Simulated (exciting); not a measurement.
Consider TlBr, space group Pm-3m.

```cif
data_structure
_symmetry_space_group_name_H-M 'P 1'
_symmetry_Int_Tables_number 1
_cell_length_a 3.9800
_cell_length_b 3.9800
_cell_length_c 3.9800
_cell_angle_alpha 90.000
_cell_angle_beta 90.000
_cell_angle_gamma 90.000
_cell_volume 63.04
loop_
_atom_site_label
_atom_site_type_symbol
_atom_site_fract_x
_atom_site_fract_y
_atom_site_fract_z
_atom_site_occupancy
Tl1 Tl 0.00000 0.00000 0.00000 1
Br2 Br 0.50000 0.50000 0.50000 1
```

Absorber: atom 2, with 8 Tl at 3.45 Å (cubic, site symmetry m-3m). Method: exciting, all-electron LAPW+lo, PBE, exchange and screened direct term (singlet BSE), 4×4×4 shifted k points, 23 conduction bands, |G+q| up to 3 bohr⁻¹, full RPA screening with nempty = 48, Lorentzian half width 1.26 eV.

What does the Br K spectrum look like, and is there a bound core exciton?

Bound core exciton? Undecided on this mesh: the first bright state (over 5 % of the brightest) lies at 0.09 eV from the Kohn–Sham onset and at -0.47 eV from the lowest bare transition of its own mesh. Maxima (height): 1.1 eV (1.00), 8.5 eV (0.67) and 14.3 eV (0.81).

Energy from the Kohn–Sham onset, core level to the lowest empty state found on the meshes used; Im ε in relative units:

```csv
E (eV),Im ε
-9.5,0.03
-9.0,0.03
-8.5,0.03
-8.0,0.03
-7.5,0.04
-7.0,0.04
-6.5,0.04
-6.0,0.05
-5.5,0.06
-5.0,0.06
-4.5,0.07
-4.0,0.09
-3.5,0.10
-3.0,0.12
-2.5,0.15
-2.0,0.19
-1.5,0.25
-1.0,0.35
-0.5,0.49
0.0,0.68
0.5,0.89
1.0,0.99
1.5,0.97
2.0,0.87
2.5,0.77
3.0,0.68
3.5,0.59
4.0,0.51
4.5,0.44
5.0,0.40
5.5,0.40
6.0,0.44
6.5,0.48
7.0,0.52
7.5,0.57
8.0,0.63
8.5,0.67
9.0,0.65
9.5,0.61
10.0,0.57
10.5,0.54
11.0,0.52
11.5,0.53
12.0,0.55
12.5,0.60
13.0,0.68
13.5,0.75
14.0,0.80
14.5,0.80
15.0,0.77
15.5,0.71
16.0,0.66
16.5,0.61
17.0,0.57
17.5,0.54
18.0,0.50
18.5,0.46
19.0,0.42
19.5,0.39
```

Binding energies aren't converged on 64 k points, and fine structure above the first lines is partly noise of the mesh. The kernel cutoff is low for a compact core orbital, so the effect of exchange is a lower bound. The zero comes from the unshifted 4×4×4 ground-state mesh; it is exact only where the band minimum lies on that mesh. The Kohn–Sham onset, 13308 eV, is no photon energy: the scale needs a rigid shift. Bands and screening come from semilocal DFT, whose small gap overscreens. Vibrations and energy-dependent lifetimes are left out. The structure is a published determination, not relaxed.

Measured cost of this study's runs, whether or not they are used above (exciting, PBE, LAPW, TlBr, 2 atoms, k-mesh 4×4×4), all on 2 MPI ranks of Intel Xeon at 2.70GHz, shared host:

| run | empty bands | runs | wall time |
| --- | --- | --- | --- |
| SCF | – | 2 | 46 to 50 s each |
| core-level BSE | 23 | 1 | 27 min |

Each time is that of one step. Some steps read the files of earlier runs, which need not all be listed here.

[Banner, clock and machine lines of the logs are left out without a mark of their own.]

[Logs are printed without paths, hosts, clocks, repeated set-up lines and the standing remarks that a program may print on its own settings, such as how far it seeks lower states.]

[Hosts, paths, dates, database ids (printed as entryN), source tags and the programs' standing remarks are cut or masked in the printed files.]
